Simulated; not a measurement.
# Cost against accuracy in the optics of BeI2 (model structure)

How far do the settings move the optical read-outs of BeI2 (model structure)? The structure is a model built here, which may or may not match a known phase.

Method: DFT, PBE, plane-wave PAW, default files, scalar-relativistic, independent-particle optical response without local fields.

Report form: the programs' logs are mostly left out.

### Step 1. Set-up

The cell holds 3 atoms: 2 I and 1 Be. Its edges and angles: a = 3.740 Å, b = 3.740 Å, c = 30.015 Å, α = 90.0°, β = 90.0°, γ = 120.0°. All Mg replaced by Be in a single layer of MgI2. Vacuum lies along c. The height across the vacuum is the one that the program set for its solve, not the one typed.

### Step 2. Relaxation

The structure was built or cut out here, so it is relaxed before any spectrum is computed.

This step: DFT, PBE, plane-wave PAW, default files, scalar-relativistic, relaxation.

Contents of input.yaml:

```yaml
crystal:
  lattice:
    - [3.73983294, 0.0, 0.0]
    - [-1.86991647, 3.23879033, 0.0]
    - [0.0, 0.0, 19.44]
  atoms:
    - { symbol: I, position: [0.0, 0.0, 0.57992526] }
    - { symbol: I, position: [0.66666667, 0.33333333, 0.42007474] }
    - { symbol: Be, position: [0.33333333, 0.66666667, 0.5] }
  periodic: [true, true, false]
kpoints:
  mp_grid: { grid: [8, 8, 1] }
scf:
  occupations: { method: fermi_dirac, width: 0.05 }
hamiltonian:
  xc: pbe
  pseudopotentials: { kind: paw }
output:
  forces: true
  stress: true
relax:
  f_tol: 0.02
  max_steps: 50
  cell: {}
```

The run is started by

```bash
$ dft run input.yaml --threads 4 --pin off --max-ram 8192MiB --backend cpu --events-out ev --progress --plain --runs-dir out
```

Run time: 10 s. Hardware: 4 threads of Arm Neoverse V2, shared host; peak memory 0.64 GiB; 33 s of CPU time.

With the open boundary the program solves in a cell lengthened to 30.0 Å along the normal; volumes below are of that cell.

Relaxation path:

```csv
step,energy less that of the first step (eV),largest force component (eV/Å),volume (Å³)
1,0.0000,0.1822,363.56
2,0.1543,1.4041,386.51
3,-0.0367,0.1383,374.35
4,-0.0480,0.0390,380.99
5,-0.0497,0.0013,384.93
6*,-0.0502,0.0013,384.93
```

Relaxation steps marked * repeat the geometry before them on a plane-wave basis chosen anew for their cell, so energy and pressure can jump there. Relaxation step 2 was tried and not accepted.

The run keeps the 12 symmetry operations that it works with, so distortions that break them were not tested.

```csv
cell as run,before,after,change
a (Å),3.740,3.848,+2.9 %
b (Å),3.740,3.848,+2.9 %
```

The atoms that moved most (Å, along periodic axes as changes of fractional coordinates times the final cell, across vacuum about the mean position):

| atom | dx | dy | dz | length |
| --- | --- | --- | --- | --- |
| I1 | 0.000 | 0.000 | -0.040 | 0.040 |
| I2 | 0.000 | 0.000 | 0.040 | 0.040 |

Final coordinates:

```xyz
3
Lattice="3.8482 0.0000 0.0000 -1.9241 3.3326 0.0000 0.0000 0.0000 30.0150" Properties=species:S:1:pos:R:3
I     0.0000    0.0000   11.2333
I     1.9241    1.1109    8.2067
Be    0.0000    2.2217    9.7200
```

The relaxation ends with a largest force component of 0.0013 eV/Å.

### Step 3. Spectrum

The spectrum is a sum over vertical transitions between filled and empty bands at the fixed density, so many empty bands are needed.

This step: DFT, PBE, plane-wave PAW, default files, scalar-relativistic, independent-particle optical response without local fields.

Contents of input.yaml:

```yaml
crystal:
  lattice:
    - [3.8481750581, 0.0, 0.0]
    - [-1.924087529, 3.3326173585, 0.0]
    - [0.0, 0.0, 18.03]
  atoms:
    - { symbol: I, position: [0.0, 0.0, 0.5839331764] }
    - { symbol: I, position: [0.6666666667, 0.3333333333, 0.4160668236] }
    - { symbol: Be, position: [0.3333333333, 0.6666666667, 0.5] }
kpoints:
  mp_grid: { grid: [8, 8, 1] }
scf:
  occupations: { method: fixed }
hamiltonian:
  xc: pbe
  pseudopotentials: { kind: paw }
output:
  optics:
    e_range: [0, 20]
    de: 0.05
    sigma: 0.1
    nscf_kmesh: { grid: [15, 15, 1] }
    bands: { spectra_wanted_up_to: 20 }
```

Run time: 33 s. Hardware: 4 threads; peak memory 1.4 GiB.

Numbers from this step:

- static polarisability along x: 3.026 Å
- onset (0.5 % absorbance, or the direct gap if higher): 3.151 eV
- strongest absorbance peak: 5.235 eV
- peak absorbance: 25.80 %
- least direct gap on the mesh: 2.997 eV
- bands summed: 91
- spectra valid up to: 25.90 eV
- program's estimate of the k-sum error in Im epsilon: 0.05 %
- electrons in the f-sum: 25.99

The absorbance of the free sheet, E ∥ x or y has structure finer than the step of the table below, so its rows give means over 0.5 eV, whole bins alone (the curve runs from 0 to 20 eV). Peaks (eV: height): 4.80: 24.6, 5.25: 25.7, 6.55: 21.0, 9.00: 13.2, 10.50: 9.41.

Absorbance of the free sheet, E ∥ x or y against photon energy; means over each step:

```
photon energy (eV)  absorbance of the free sheet, E ∥ x or y (%)
               2.5                                             0
               3.0                                         0.225
               3.5                                          1.52
               4.0                                          3.31
               4.5                                          14.6
               5.0                                          21.8
               5.5                                          20.7
               6.0                                          17.3
               6.5                                          18.9
               7.0                                          12.1
               7.5                                          10.2
               8.0                                          7.81
               8.5                                          8.88
               9.0                                          11.2
               9.5                                          7.55
              10.0                                          6.60
              10.5                                          8.36
              11.0                                          7.32
              11.5                                          5.76
              12.0                                          5.23
              12.5                                          5.33
              13.0                                          4.02
              13.5                                          3.65
              14.0                                          3.38
              14.5                                          3.24
              15.0                                          2.95
              15.5                                          2.83
              16.0                                          2.53
              16.5                                          2.39
              17.0                                          2.48
              17.5                                          2.25
              18.0                                          2.07
              18.5                                          1.62
              19.0                                          1.49
              19.5                                          1.55
```

### Step 4. Sum at the mesh points, 14×14×1

Without k·p interpolation the sum runs over the mesh points alone, as most programs do it; it is cheaper and noisier.

Changes to input.yaml since step 3:

```diff
@@ -21,3 +21,4 @@
     sigma: 0.1
-    nscf_kmesh: { grid: [15, 15, 1] }
+    nscf_kmesh: { grid: [14, 14, 1] }
+    kdotp_interpolation: "off"
     bands: { spectra_wanted_up_to: 20 }
```

It took 13 s on 4 threads; peak memory 0.72 GiB; 49 s of CPU time.

Read-outs, printed or worked out from the files:

| Item | Value |
| --- | --- |
| least direct gap on the mesh | 2.987 eV |
| spectra valid up to | 26.00 eV |

The sum runs over mesh points 0.13 Å⁻¹ apart with no interpolation, so peaks are partly noise of the mesh and static values carry its error.

The absorbance of the free sheet has structure finer than the step of the table below, so its rows give means over 0.5 eV, whole bins alone (the curve runs from 0 to 20 eV). Peaks (eV: height): base run 4.80: 24.6, 5.25: 25.7, 6.55: 21.0, 9.00: 13.2, 10.50: 9.41; sum at the mesh points, 14×14×1 4.90: 29.9, 5.60: 29.0, 6.55: 21.4, 7.75: 11.3, 9.00: 15.0, 10.45: 10.6.

The runs together. Absorbance of the free sheet against photon energy; means over each step:

| photon energy (eV) | base run (%) | sum at the mesh points, 14×14×1 (%) |
| --- | --- | --- |
| 2.5 | 0 | 0 |
| 3.0 | 0.225 | 0.237 |
| 3.5 | 1.52 | 1.51 |
| 4.0 | 3.31 | 3.53 |
| 4.5 | 14.6 | 13.3 |
| 5.0 | 21.8 | 23.6 |
| 5.5 | 20.7 | 20.6 |
| 6.0 | 17.3 | 15.6 |
| 6.5 | 18.9 | 18.7 |
| 7.0 | 12.1 | 12.7 |
| 7.5 | 10.2 | 9.73 |
| 8.0 | 7.81 | 7.77 |
| 8.5 | 8.88 | 8.99 |
| 9.0 | 11.2 | 11.4 |
| 9.5 | 7.55 | 7.56 |
| 10.0 | 6.60 | 6.40 |
| 10.5 | 8.36 | 8.26 |
| 11.0 | 7.32 | 7.59 |
| 11.5 | 5.76 | 5.41 |
| 12.0 | 5.23 | 5.45 |
| 12.5 | 5.33 | 5.09 |
| 13.0 | 4.02 | 4.29 |
| 13.5 | 3.65 | 3.72 |
| 14.0 | 3.38 | 3.35 |
| 14.5 | 3.24 | 3.10 |
| 15.0 | 2.95 | 2.95 |
| 15.5 | 2.83 | 2.86 |
| 16.0 | 2.53 | 2.66 |
| 16.5 | 2.39 | 2.20 |
| 17.0 | 2.48 | 2.56 |
| 17.5 | 2.25 | 2.28 |
| 18.0 | 2.07 | 2.06 |
| 18.5 | 1.62 | 1.69 |
| 19.0 | 1.49 | 1.45 |
| 19.5 | 1.55 | 1.55 |

The static polarisability stays at 3.03 Å and the least direct gap goes from 3.00 to 2.99 eV, in 39 % of the base run's time.

### Step 5. Uniaxial strain, x +4.0 %

Deforming the cell changes overlaps and with them gaps and oscillator strengths.

input.yaml, the sections that differ from step 4:

```yaml
crystal:
  lattice:
    - [4.0021020604, 0.0, 0.0]
    - [-2.0010510302, 3.3326173585, 0.0]
    - [0.0, 0.0, 18.03]
  atoms:
    - { symbol: I, position: [0.0, 0.0, 0.5839331764] }
    - { symbol: I, position: [0.6666666667, 0.3333333333, 0.4160668236] }
    - { symbol: Be, position: [0.3333333333, 0.6666666667, 0.5] }
output:
  optics:
    e_range: [0, 20]
    de: 0.05
    sigma: 0.1
    nscf_kmesh: { grid: [14, 14, 1] }
    bands: { spectra_wanted_up_to: 20 }
# kpoints, scf, hamiltonian: as in step 4
```

It took 60 s on 4 threads; peak memory 1.6 GiB.

Numbers from this step:

* static polarisability along x: 2.963 Å
* onset (0.5 % absorbance, or the direct gap if higher): 3.167 eV
* strongest absorbance peak: 5.189 eV
* peak absorbance: 26.53 %
* least direct gap on the mesh: 2.955 eV
* bands summed: 93
* spectra valid up to: 26.05 eV
* program's estimate of the k-sum error in Im epsilon: 0.17 %
* electrons in the f-sum: 25.90

The atoms keep their fractional positions in the strained cell; they aren't relaxed.

The static polarisability goes from 3.03 to 2.96 Å, the least direct gap goes from 3.00 to 2.96 eV, the onset goes from 3.15 to 3.17 eV and the strongest peak goes from 5.23 to 5.19 eV, at 1.8 times the base run's time.

### Step 6. A changed input

In this try the input is made faulty on purpose, to show what that does.

Contents of input.yaml:

```yaml
crystal:
  lattice:
    - [3.8481750581, 0.0, 0.0]
    - [-1.924087529, 3.3326173585, 0.0]
    - [0.0, 0.0, 18.03]
  atoms:
    - { symbol: I, position: [0.0, 0.0, 0.5839331764], spin: 2.0 }
    - { symbol: I, position: [0.6666666667, 0.3333333333, 0.4160668236] }
    - { symbol: Be, position: [0.3333333333, 0.6666666667, 0.5] }
kpoints:
  mp_grid: { grid: [8, 8, 1] }
scf:
  occupations: { method: fixed }
  max_iter: 75
hamiltonian:
  xc: pbe
  pseudopotentials: { kind: paw }
output:
  optics:
    e_range: [0, 20]
    de: 0.05
    sigma: 0.1
    nscf_kmesh: { grid: [15, 15, 1] }
    bands: { spectra_wanted_up_to: 20 }
```

Run time: 0.02 s. Hardware: 4 threads; peak memory 0.031 GiB.

The run ended with an error.

The program's message: “Error: inconsistent input (magnetization.spin_polarized): false but per-atom `spin:`, `per_species`, `initial_magnetization`, `magnetic_field`, or `spin_locking` is set”

The change that led to it: crystal.atoms[0].spin = 2.0.

The base run's input doesn't have this fault.

### Step 7. Biaxial strain, x +4.0 %, y +4.0 %

input.yaml, the sections that differ from step 6:

```yaml
crystal:
  lattice:
    - [4.0021020604, 0.0, 0.0]
    - [-2.0010510302, 3.4659220528, 0.0]
    - [0.0, 0.0, 18.03]
  atoms:
    - { symbol: I, position: [0.0, 0.0, 0.5839331764] }
    - { symbol: I, position: [0.6666666667, 0.3333333333, 0.4160668236] }
    - { symbol: Be, position: [0.3333333333, 0.6666666667, 0.5] }
scf:
  occupations: { method: fixed }
# kpoints, hamiltonian, output: as in step 6
```

The job ended after 31 s (4 threads; peak memory 1.5 GiB; 2 min of CPU time).

Numbers from this step:

| Quantity | Value |
| --- | --- |
| static polarisability along x | 2.874 Å |
| onset (0.5 % absorbance, or the direct gap if higher) | 3.154 eV |
| strongest absorbance peak | 5.143 eV |
| peak absorbance | 26.06 % |
| least direct gap on the mesh | 2.952 eV |
| bands summed | 95 |
| spectra valid up to | 26.06 eV |
| program's estimate of the k-sum error in Im epsilon | 0.14 % |
| electrons in the f-sum | 25.83 |

The atoms keep their fractional positions in the strained cell; they aren't relaxed.

The absorbance of the free sheet has structure finer than the step of the table below, so its rows give means over 0.5 eV, whole bins alone (the curve runs from 0 to 20 eV). Peaks (eV: height): base run 4.80: 24.6, 5.25: 25.7, 6.55: 21.0, 9.00: 13.2, 10.50: 9.41; biaxial strain, x +4.0 %, y +4.0 % 4.60: 23.4, 5.15: 26.0, 6.25: 20.8, 9.00: 11.9, 10.40: 8.99.

The runs together. Table of absorbance of the free sheet by photon energy; means over each step:

| photon energy (eV) | base run (%) | biaxial strain, x +4.0 %, y +4.0 % (%) |
| --- | --- | --- |
| 2.5 | 0 | 0 |
| 3.0 | 0.225 | 0.246 |
| 3.5 | 1.52 | 1.52 |
| 4.0 | 3.31 | 4.64 |
| 4.5 | 14.6 | 18.0 |
| 5.0 | 21.8 | 19.9 |
| 5.5 | 20.7 | 17.4 |
| 6.0 | 17.3 | 17.6 |
| 6.5 | 18.9 | 16.3 |
| 7.0 | 12.1 | 7.41 |
| 7.5 | 10.2 | 5.47 |
| 8.0 | 7.81 | 7.09 |
| 8.5 | 8.88 | 10.2 |
| 9.0 | 11.2 | 10.5 |
| 9.5 | 7.55 | 7.04 |
| 10.0 | 6.60 | 6.41 |
| 10.5 | 8.36 | 8.48 |
| 11.0 | 7.32 | 6.77 |
| 11.5 | 5.76 | 5.22 |
| 12.0 | 5.23 | 5.77 |
| 12.5 | 5.33 | 4.20 |
| 13.0 | 4.02 | 3.88 |
| 13.5 | 3.65 | 3.30 |
| 14.0 | 3.38 | 3.21 |
| 14.5 | 3.24 | 3.21 |
| 15.0 | 2.95 | 3.14 |
| 15.5 | 2.83 | 2.80 |
| 16.0 | 2.53 | 2.48 |
| 16.5 | 2.39 | 2.53 |
| 17.0 | 2.48 | 2.52 |
| 17.5 | 2.25 | 2.21 |
| 18.0 | 2.07 | 1.78 |
| 18.5 | 1.62 | 1.63 |
| 19.0 | 1.49 | 1.87 |
| 19.5 | 1.55 | 1.66 |

The static polarisability goes from 3.03 to 2.87 Å, the least direct gap goes from 3.00 to 2.95 eV, the onset stays at 3.15 eV and the strongest peak goes from 5.23 to 5.14 eV, at about the same cost.

### Step 8. Coarser mesh, 9×9×1

A change of the response mesh tests the sum over the zone.

input.yaml, the sections that differ from step 7:

```yaml
crystal:
  lattice:
    - [3.8481750581, 0.0, 0.0]
    - [-1.924087529, 3.3326173585, 0.0]
    - [0.0, 0.0, 18.03]
  atoms:
    - { symbol: I, position: [0.0, 0.0, 0.5839331764] }
    - { symbol: I, position: [0.6666666667, 0.3333333333, 0.4160668236] }
    - { symbol: Be, position: [0.3333333333, 0.6666666667, 0.5] }
output:
  optics:
    e_range: [0, 20]
    de: 0.05
    sigma: 0.1
    nscf_kmesh: { grid: [9, 9, 1] }
    bands: { spectra_wanted_up_to: 20 }
# kpoints, scf, hamiltonian: as in step 7
```

Wall time 20 s (4 threads); peak memory 1 GiB; 75 s of CPU time.

Numbers from this step:

* static polarisability along x: 3.026 Å
* onset (0.5 % absorbance, or the direct gap if higher): 3.151 eV
* strongest absorbance peak: 5.234 eV
* peak absorbance: 25.79 %
* least direct gap on the mesh: 3.014 eV
* bands summed: 91
* spectra valid up to: 25.90 eV
* program's estimate of the k-sum error in Im epsilon: 0.12 %
* electrons in the f-sum: 26.02

The absorbance of the free sheet has structure finer than the step of the table below, so its rows give means over 0.5 eV, whole bins alone (the curve runs from 0 to 20 eV). Peaks (eV: height): base run 4.80: 24.6, 5.25: 25.7, 6.55: 21.0, 9.00: 13.2, 10.50: 9.41; coarser mesh, 9×9×1 4.80: 24.6, 5.25: 25.7, 6.55: 21.0, 9.00: 13.2, 10.50: 9.41.

The runs together. Absorbance of the free sheet against photon energy; means over each step:

| photon energy (eV) | base run (%) | coarser mesh, 9×9×1 (%) |
| --- | --- | --- |
| 2.5 | 0 | 0 |
| 3.0 | 0.225 | 0.225 |
| 3.5 | 1.52 | 1.52 |
| 4.0 | 3.31 | 3.31 |
| 4.5 | 14.6 | 14.6 |
| 5.0 | 21.8 | 21.8 |
| 5.5 | 20.7 | 20.7 |
| 6.0 | 17.3 | 17.3 |
| 6.5 | 18.9 | 18.9 |
| 7.0 | 12.1 | 12.1 |
| 7.5 | 10.2 | 10.2 |
| 8.0 | 7.81 | 7.81 |
| 8.5 | 8.88 | 8.88 |
| 9.0 | 11.2 | 11.2 |
| 9.5 | 7.55 | 7.56 |
| 10.0 | 6.60 | 6.60 |
| 10.5 | 8.36 | 8.36 |
| 11.0 | 7.32 | 7.33 |
| 11.5 | 5.76 | 5.76 |
| 12.0 | 5.23 | 5.23 |
| 12.5 | 5.33 | 5.33 |
| 13.0 | 4.02 | 4.02 |
| 13.5 | 3.65 | 3.65 |
| 14.0 | 3.38 | 3.38 |
| 14.5 | 3.24 | 3.24 |
| 15.0 | 2.95 | 2.95 |
| 15.5 | 2.83 | 2.83 |
| 16.0 | 2.53 | 2.53 |
| 16.5 | 2.39 | 2.39 |
| 17.0 | 2.48 | 2.49 |
| 17.5 | 2.25 | 2.25 |
| 18.0 | 2.07 | 2.07 |
| 18.5 | 1.62 | 1.62 |
| 19.0 | 1.49 | 1.49 |
| 19.5 | 1.55 | 1.55 |

The static polarisability stays at 3.03 Å, the least direct gap goes from 3.00 to 3.01 eV, the onset stays at 3.15 eV and the strongest peak stays at 5.23 eV, in 60 % of the base run's time.

### Step 9. Runs side by side

Missteps, static runs and runs along another axis are left out of this table.

Times are for 4 threads of Arm Neoverse V2, shared host. The runs compared:

| no. | run | static polarisability along x (Å) | least direct gap on the mesh (eV) | time | memory (GiB) |
| --- | --- | --- | --- | --- | --- |
| 1 | spectrum | 3.026 | 2.997 | 33 s | 1.4 |
| 2 | sum at the mesh points, 14×14×1 (k not converged) | 3.026 | 2.987 | 13 s | 0.72 |
| 3 | uniaxial strain, x +4.0 % | 2.963 | 2.955 | 60 s | 1.6 |
| 4 | biaxial strain, x +4.0 %, y +4.0 % | 2.874 | 2.952 | 31 s | 1.5 |
| 5 | coarser mesh, 9×9×1 | 3.026 | 3.014 | 20 s | 1.0 |

### Step 10. Summary of results

```
static polarisability along x                         : 3.03 Å
onset (0.5 % absorbance, or the direct gap if higher) : 3.15 eV
strongest absorbance peak                             : 5.23 eV
peak absorbance                                       : 25.8 %
```

What this shows: The static polarisability, missteps apart, moves most in “biaxial strain, x +4.0 %, y +4.0 %” (-5 %) and “uniaxial strain, x +4.0 %” (-2 %). It changes by under 1 % in “sum at the mesh points, 14×14×1” and “coarser mesh, 9×9×1”. In the base run the highest peak of the absorbance is 25.8 % of normally incident light, at 5.23 eV (E ∥ x, up to 20 eV). Across the runs of step 9 the static polarisability along x runs from 2.87 Å (biaxial strain, x +4.0 %, y +4.0 %) to 3.03 Å (sum at the mesh points, 14×14×1 (k not converged)), while the wall time spans a factor of 4.7. Excitons and phonon-assisted transitions are missing, and so are local fields; PBE gaps are as a rule too small, which pulls the onset down and the polarisability up. In the base run ε includes the program's bounded estimate of what the bands above those summed add. Spin-orbit coupling is left out although heavy atoms are present. In the base run the cell is 18.0 Å high, and the in-plane polarisability is (ε − 1) times that height over 4π; a run in another cell uses its own height.

[Logs are printed without paths, hosts, clocks, repeated set-up lines and the standing remarks that a program may print on its own settings, such as how far it seeks lower states.]

[Hosts, paths, dates, database ids (printed as entryN), source tags and the programs' standing remarks are cut or masked in the printed files.]
